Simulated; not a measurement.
# SnS: what the settings do to the optical spectrum

Settings are changed, step by step, from a base run on SnS.

Calculated with an electronic-structure code; DFT, PBE, plane-wave PAW, default files, scalar-relativistic, independent-particle optical response without local fields.

## Step 1: Set-up

The cell holds 4 atoms: 2 Sn and 2 S. Cell: a = 4.334 Å, b = 3.987 Å, c = 29.651 Å, α = 90.0°, β = 90.0°, γ = 90.0°. It derives from SnS. One layer cut from layered SnS. Vacuum lies along c. The height across the vacuum is the one that the program set for its solve, not the one typed.

## Step 2: Relaxation

Spectra hang on bond lengths, so the cell is first brought to its minimum.

This step: DFT, PBE, plane-wave PAW, default files, scalar-relativistic, relaxation.

The input, input.yaml:

```yaml
crystal:
  lattice:
    - [4.334, 0.0, 0.0]
    - [0.0, 3.987, 0.0]
    - [0.0, 0.0, 18.92544]
  atoms:
    - { symbol: Sn, position: [0.0, 0.0, 0.57728856] }
    - { symbol: Sn, position: [0.5, 0.5, 0.42271144] }
    - { symbol: S, position: [0.0991, 0.0, 0.44034696] }
    - { symbol: S, position: [0.5991, 0.5, 0.55965304] }
  periodic: [true, true, false]
kpoints:
  mp_grid: { grid: [6, 7, 1] }
scf:
  occupations: { method: fermi_dirac, width: 0.05 }
hamiltonian:
  xc: pbe
  pseudopotentials: { kind: paw }
output:
  forces: true
  stress: true
relax:
  f_tol: 0.02
  max_steps: 50
  cell: {}
```

Run with:

```bash
$ dft run input.yaml --threads 4 --pin off --max-ram 8192MiB --backend cpu --events-out ev --progress --plain --runs-dir out
```

Numbers of over 12 decimals in the logs are rounded to 6 here.

What it wrote:

```text
[...]
F+E_penalty+E_count = -13854.19819016 eV   max|allowed force component| = 5.737e-4 eV/Å   (the final SCF, on the basis selected at the relaxed cell)
  cell:  # Å, volume = 522.4662 Å³
    - [4.333210, 0.0, 0.0]
    - [0.0, 4.066407, 0.0]
    - [0.0, 0.0, 29.650880]
  atoms:
    - { symbol: Sn, position: [0.00788337, 0, 0.367282] }
    - { symbol: Sn, position: [0.507883, 0.500000, 0.270994] }
    - { symbol: S, position: [0.091217, 0, 0.280681] }
    - { symbol: S, position: [0.591217, 0.500000, 0.357595] }
[key lines of the parts left out:]
SCF converged after 6 iterations
Free energy (F): -13854.198190 eV
Fermi energy:    -3.954665 eV
P = ½ c Tr σ = -0.0112 N/m
```

Elapsed: 26 s, on 4 threads of Arm Neoverse V2, shared host; peak memory 0.76 GiB; 95 s of CPU time.

With the open boundary the program solves in a cell lengthened to 29.7 Å along the normal; volumes below are of that cell.

The steps of the relaxation:

```
step  energy less that of the first step (eV)  largest force component (eV/Å)  volume (Å³)
   1                                   0.0000                          0.1913       512.36
   2                                  -0.0188                          0.0851       521.30
   3                                  -0.0218                          0.0307       523.67
   4                                  -0.0225                          0.0084       524.89
   5                                  -0.0229                          0.0053       524.86
   6                                  -0.0236                          0.0005       522.47
  7*                                  -0.0240                          0.0006       522.47
```

Relaxation steps marked * repeat the geometry before them on a plane-wave basis chosen anew for their cell, so energy and pressure can jump there.

The run keeps the 4 symmetry operations that it works with, so distortions that break them were not tested.

```
cell as run  before  after  change
      a (Å)   4.334  4.333  -0.0 %
      b (Å)   3.987  4.066  +2.0 %
```

The atoms that moved most (Å, along periodic axes as changes of fractional coordinates times the final cell, across vacuum about the mean position):

```
atom      dx     dy      dz  length
 Sn2   0.034  0.000   0.035   0.049
 Sn1   0.034  0.000  -0.035   0.049
  S4  -0.034  0.000   0.011   0.036
  S3  -0.034  0.000  -0.011   0.036
```

Final coordinates:

```cif
data_structure
_symmetry_space_group_name_H-M 'P 1'
_symmetry_Int_Tables_number 1
_cell_length_a 4.3332
_cell_length_b 4.0664
_cell_length_c 29.6509
_cell_angle_alpha 90.000
_cell_angle_beta 90.000
_cell_angle_gamma 90.000
_cell_volume 522.47
loop_
_atom_site_label
_atom_site_type_symbol
_atom_site_fract_x
_atom_site_fract_y
_atom_site_fract_z
_atom_site_occupancy
Sn1 Sn 0.00788 0.00000 0.36728 1
Sn2 Sn 0.50788 0.50000 0.27099 1
S3 S 0.09122 0.00000 0.28068 1
S4 S 0.59122 0.50000 0.35759 1
```

The relaxation ends with a largest force component of 5.7e-4 eV/Å.

## Step 3: Spectrum

The spectrum is a sum over vertical transitions between filled and empty bands at the fixed density, so many empty bands are needed.

This step: DFT, PBE, plane-wave PAW, default files, scalar-relativistic, independent-particle optical response without local fields.

The input, input.yaml:

```yaml
crystal:
  lattice:
    - [4.333209989, 0.0, 0.0]
    - [0.0, 4.0664074437, 0.0]
    - [0.0, 0.0, 17.86]
  atoms:
    - { symbol: Sn, position: [0.0078833684, 0.0, 0.5799282411] }
    - { symbol: Sn, position: [0.5078833684, 0.5, 0.4200717589] }
    - { symbol: S, position: [0.0912166316, 0.0, 0.4361547751] }
    - { symbol: S, position: [0.5912166316, 0.5, 0.5638452249] }
kpoints:
  mp_grid: { grid: [6, 7, 1] }
scf:
  occupations: { method: fixed }
hamiltonian:
  xc: pbe
  pseudopotentials: { kind: paw }
output:
  optics:
    e_range: [0, 15]
    de: 0.05
    sigma: 0.15
    nscf_kmesh: { grid: [12, 12, 1] }
    bands: { spectra_wanted_up_to: 15 }
```

What it wrote:

```text
[...]
Crystal: 4 atoms, lattice volume = 314.704 Å³
Basis set: ecut = 420 eV, 6141 PW (Γ)
Bands: 24, of which v1, the nominal top of the filled ones, is band 20 counted from 1 (19 counted from 0)
[...]
k-points: 16 of 42 (time reversal used)
[...]
SCF 1 converged in 10 iterations: F = -13854.198187 eV  dr2 = 6.05e-12
[...]
SCF converged after 10 iterations
Free energy (F): -13854.198187 eV
[...]
Fermi energy:    -0.895134 eV
[...]
(head of the table of spectra)
# eps_inf(xx yy zz) = 5.256729 5.265967 3.091285
# eps_inf_bands = all
# eps_inf_summed_bands(xx yy zz) = 5.224602 5.233862 3.059172
# eps_inf_completed(xx yy zz) = 5.256729 5.265967 3.091285
# k_sum = mesh_cells
# eps2_relative_error = 0.0005
# eps_inf_relative_error = 0.0038
# f_sum_n_eff(xx yy zz) = 22.622584 22.631698 22.621754 of n_electrons = 40.000000
# f_sum_n_eff_momentum_only(xx yy zz) = 22.180494 22.206120 22.198196
# n_bands = 88
# n_bands_set_by = photon_energy
# valid_up_to_ev = 20.347193
# evaluated_top_ev = 44.300000
# all_electron_strengths = true
# band_completion = completed
# lanczos_steps = 7
# wanted_up_to_ev = 15.000000
# change_inside_cells = 0.0006 (estimated)
```

The job ended after 84 s (4 threads; peak memory 1.7 GiB).

Read-outs, printed or worked out from the files:

| Property | Result |
| --- | --- |
| static polarisability along x | 6.050 Å |
| onset (0.5 % absorbance, or the direct gap if higher) | 1.659 eV |
| strongest absorbance peak | 3.268 eV |
| peak absorbance | 20.77 % |
| least direct gap on the mesh | 1.659 eV |
| bands summed | 88 |
| spectra valid up to | 20.35 eV |
| program's estimate of the k-sum error in Im epsilon | 0.05 % |
| electrons in the f-sum | 22.62 |

The absorbance of the free sheet has structure finer than the step of the table below, so its rows give means over 0.5 eV, whole bins alone (the curve runs from 0 to 15 eV). Peaks (eV: height): E ∥ x 2.50: 19.0, 3.25: 20.7, 6.80: 10.9, 8.30: 9.06; E ∥ y 2.50: 19.5, 3.30: 20.0, 6.75: 11.1, 8.20: 9.37.

Table of absorbance of the free sheet by photon energy; means over each step:

```
photon energy (eV)  E ∥ x (%)  E ∥ y (%)
               1.0     3.8e-5          0
               1.5       1.02      0.200
               2.0       4.73       4.65
               2.5       14.9       15.5
               3.0       13.6       14.2
               3.5       17.8       17.7
               4.0       13.7       14.5
               4.5       11.0       12.2
               5.0       10.3       10.6
               5.5       8.45       8.82
               6.0       7.50       8.75
               6.5       9.24       10.5
               7.0       8.48       8.00
               7.5       5.50       4.67
               8.0       6.04       7.24
               8.5       7.38       7.58
               9.0       6.80       6.64
               9.5       7.06       5.89
              10.0       6.03       4.54
              10.5       5.55       4.28
              11.0       4.66       4.05
              11.5       4.35       3.57
              12.0       2.86       3.03
              12.5       2.74       2.80
              13.0       2.47       2.30
              13.5       2.40       2.27
              14.0       2.04       2.00
              14.5       1.77       1.88
```

## Step 4: Functional LDA

Another local or semilocal functional on the same cell shows how much of the result is the choice of functional.

This step: DFT, LDA, plane-wave PAW, default files, scalar-relativistic, independent-particle optical response without local fields.

Edit input.yaml of step 3 so:

```diff
@@ -15,3 +15,3 @@
 hamiltonian:
-  xc: pbe
+  xc: lda
   pseudopotentials: { kind: paw }
```

What it wrote:

```text
[...]
Crystal: 4 atoms, lattice volume = 314.704 Å³
Basis set: ecut = 420 eV, 6141 PW (Γ)
Bands: 24, of which v1, the nominal top of the filled ones, is band 20 counted from 1 (19 counted from 0)
[...]
k-points: 16 of 42 (time reversal used)
[...]
SCF 1 converged in 10 iterations: F = -13499.422592 eV  dr2 = 2.98e-12
[...]
SCF converged after 10 iterations
Free energy (F): -13499.422592 eV
[...]
Fermi energy:    -1.155426 eV
[...]
(head of the table of spectra)
# eps_inf(xx yy zz) = 5.630841 5.646887 3.153796
# eps_inf_bands = all
# eps_inf_summed_bands(xx yy zz) = 5.598753 5.614812 3.121705
# eps_inf_completed(xx yy zz) = 5.630841 5.646887 3.153796
# k_sum = mesh_cells
# eps2_relative_error = 0.0006
# eps_inf_relative_error = 0.0038
# f_sum_n_eff(xx yy zz) = 22.730621 22.738710 22.720572 of n_electrons = 40.000000
# f_sum_n_eff_momentum_only(xx yy zz) = 22.284546 22.307457 22.302951
# n_bands = 88
# n_bands_set_by = photon_energy
# valid_up_to_ev = 20.441203
# evaluated_top_ev = 44.250000
# all_electron_strengths = true
# band_completion = completed
# lanczos_steps = 7
# wanted_up_to_ev = 15.000000
# change_inside_cells = 0.0006 (estimated)
```

It took 84 s on 4 threads; peak memory 1.7 GiB.

Numbers from this step:

- static polarisability along x: 6.582 Å
- onset (0.5 % absorbance, or the direct gap if higher): 1.549 eV
- strongest absorbance peak: 3.155 eV
- peak absorbance: 20.76 %
- least direct gap on the mesh: 1.549 eV
- spectra valid up to: 20.44 eV
- program's estimate of the k-sum error in Im epsilon: 0.06 %
- electrons in the f-sum: 22.73

The absorbance of the free sheet, E ∥ x has structure finer than the step of the table below, so its rows give means over 0.5 eV, whole bins alone (the curve runs from 0 to 15 eV). Peaks (eV: height): base run 2.50: 19.0, 3.25: 20.7, 6.80: 10.9, 8.30: 9.06; functional LDA 2.40: 19.6, 3.15: 20.8, 6.65: 10.0, 7.50: 7.33, 8.25: 8.88.

The runs together, line E ∥ x. Table of absorbance of the free sheet, E ∥ x by photon energy; means over each step:

```
photon energy (eV)  base run (%)  functional LDA (%)
               1.0        3.8e-5             0.00199
               1.5          1.02                1.95
               2.0          4.73                6.14
               2.5          14.9                15.4
               3.0          13.6                16.0
               3.5          17.8                17.5
               4.0          13.7                12.0
               4.5          11.0                11.1
               5.0          10.3                9.47
               5.5          8.45                7.93
               6.0          7.50                7.59
               6.5          9.24                9.78
               7.0          8.48                6.89
               7.5          5.50                6.07
               8.0          6.04                6.58
               8.5          7.38                6.85
               9.0          6.80                6.85
               9.5          7.06                6.85
              10.0          6.03                5.57
              10.5          5.55                5.56
              11.0          4.66                4.55
              11.5          4.35                4.16
              12.0          2.86                2.69
              12.5          2.74                2.58
              13.0          2.47                2.38
              13.5          2.40                2.36
              14.0          2.04                2.04
              14.5          1.77                1.70
```

The static polarisability goes from 6.05 to 6.58 Å, the least direct gap goes from 1.66 to 1.55 eV, the onset goes from 1.66 to 1.55 eV and the strongest peak goes from 3.27 to 3.16 eV, at about the same cost.

## Step 5: Scissors of 1.5 eV

A scissors shift moves all empty bands up rigidly, as a cheap stand-in for the quasiparticle correction.

This step: DFT, PBE, plane-wave PAW, default files, scalar-relativistic, independent-particle optical response without local fields.

Edit input.yaml of step 4 so:

```diff
@@ -15,3 +15,3 @@
 hamiltonian:
-  xc: lda
+  xc: pbe
   pseudopotentials: { kind: paw }
@@ -22,2 +22,3 @@
     sigma: 0.15
+    scissors: 1.5
     nscf_kmesh: { grid: [12, 12, 1] }
```

What it wrote:

```text
[...]
Crystal: 4 atoms, lattice volume = 314.704 Å³
Basis set: ecut = 420 eV, 6141 PW (Γ)
Bands: 24, of which v1, the nominal top of the filled ones, is band 20 counted from 1 (19 counted from 0)
[...]
k-points: 16 of 42 (time reversal used)
[...]
SCF 1 converged in 10 iterations: F = -13854.198187 eV  dr2 = 6.05e-12
[...]
SCF converged after 10 iterations
Free energy (F): -13854.198187 eV
[...]
Fermi energy:    -0.895134 eV
[...]
(head of the table of spectra)
# eps_inf(xx yy zz) = 3.930273 3.957713 2.643851
# eps_inf_bands = all
# eps_inf_summed_bands(xx yy zz) = 3.896536 3.924032 2.610174
# eps_inf_completed(xx yy zz) = 3.930273 3.957713 2.643851
# k_sum = mesh_cells
# eps2_relative_error = 0.0006
# eps_inf_relative_error = 0.0038
# f_sum_n_eff(xx yy zz) = 21.798721 21.805808 21.806419 of n_electrons = 40.000000
# f_sum_n_eff_momentum_only(xx yy zz) = 21.794384 21.814628 21.825119
# n_bands = 79
# n_bands_set_by = photon_energy
# valid_up_to_ev = 20.161295
# evaluated_top_ev = 43.900000
# all_electron_strengths = true
# band_completion = completed
# lanczos_steps = 8
# wanted_up_to_ev = 15.000000
# change_inside_cells = 0.0007 (estimated)
```

Elapsed: 77 s, on 4 threads; peak memory 1.6 GiB; 5 min of CPU time.

Read-outs, printed or worked out from the files:

| Property | Result |
| --- | --- |
| static polarisability along x | 4.165 Å |
| onset (0.5 % absorbance, or the direct gap if higher) | 3.159 eV |
| strongest absorbance peak | 4.764 eV |
| peak absorbance | 27.28 % |
| least direct gap on the mesh | 3.159 eV |
| bands summed | 79 |
| spectra valid up to | 20.16 eV |
| electrons in the f-sum | 21.80 |

The absorbance of the free sheet, E ∥ x has structure finer than the step of the table below, so its rows give means over 0.5 eV, whole bins alone (the curve runs from 0 to 15 eV). Peaks (eV: height): base run 2.50: 19.0, 3.25: 20.7, 6.80: 10.9, 8.30: 9.06; scissors of 1.5 eV 4.00: 26.8, 4.75: 27.2, 8.25: 13.0, 9.80: 10.5.

The runs together, line E ∥ x. Table of absorbance of the free sheet, E ∥ x by photon energy; means over each step:

```
photon energy (eV)  base run (%)  scissors of 1.5 eV (%)
               1.0        3.8e-5                       0
               1.5          1.02                       0
               2.0          4.73                       0
               2.5          14.9                  8.3e-5
               3.0          13.6                    1.90
               3.5          17.8                    7.90
               4.0          13.7                    21.4
               4.5          11.0                    18.8
               5.0          10.3                    23.4
               5.5          8.45                    17.8
               6.0          7.50                    14.1
               6.5          9.24                    12.9
               7.0          8.48                    10.5
               7.5          5.50                    9.19
               8.0          6.04                    11.1
               8.5          7.38                    10.1
               9.0          6.80                    6.52
               9.5          7.06                    7.08
              10.0          6.03                    8.55
              10.5          5.55                    7.83
              11.0          4.66                    8.07
              11.5          4.35                    6.86
              12.0          2.86                    6.28
              12.5          2.74                    5.26
              13.0          2.47                    4.88
              13.5          2.40                    3.21
              14.0          2.04                    3.05
              14.5          1.77                    2.74
```

The static polarisability goes from 6.05 to 4.16 Å, the least direct gap goes from 1.66 to 3.16 eV, the onset goes from 1.66 to 3.16 eV and the strongest peak goes from 3.27 to 4.76 eV, at about the same cost.

## Step 6: One more variant

In this try the input is made faulty on purpose, to show what that does.

Edit input.yaml of step 5 so:

```diff
@@ -14,2 +14,3 @@
   occupations: { method: fixed }
+  max_iter: 60
 hamiltonian:
@@ -22,4 +23,4 @@
     sigma: 0.15
-    scissors: 1.5
     nscf_kmesh: { grid: [12, 12, 1] }
     bands: { spectra_wanted_up_to: 15 }
+    scheme: cold
```

What it wrote:

```text
Error: YAML parse error: error: line 26 column 13: output.optics.scheme: cold is refused: its kernel is skewed, so a line and its antiresonant partner do not cancel as a pair of levels closes, which can overweight such pairs tenfold and more. Type one of fermi_dirac, gaussian, methfessel_paxton (the default is gaussian). cold is still served as scf.occupations.method
  --> <input>:26:13
   |
24 |     nscf_kmesh: { grid: [12, 12, 1] }
25 |     bands: { spectra_wanted_up_to: 15 }
26 |     scheme: cold
```

Run time: 0.02 s. Hardware: 4 threads; peak memory 0.023 GiB.

The run ended with an error.

The fault put into the input: cold smearing asked as the line shape (output.optics.scheme = "cold").

The cure is to go back to the base run's input.

(Continued in part 2 of 2.)

[Logs are printed without paths, hosts, clocks, repeated set-up lines and the standing remarks that a program may print on its own settings, such as how far it seeks lower states.]

[Hosts, paths, dates, database ids (printed as entryN), source tags and the programs' standing remarks are cut or masked in the printed files.]
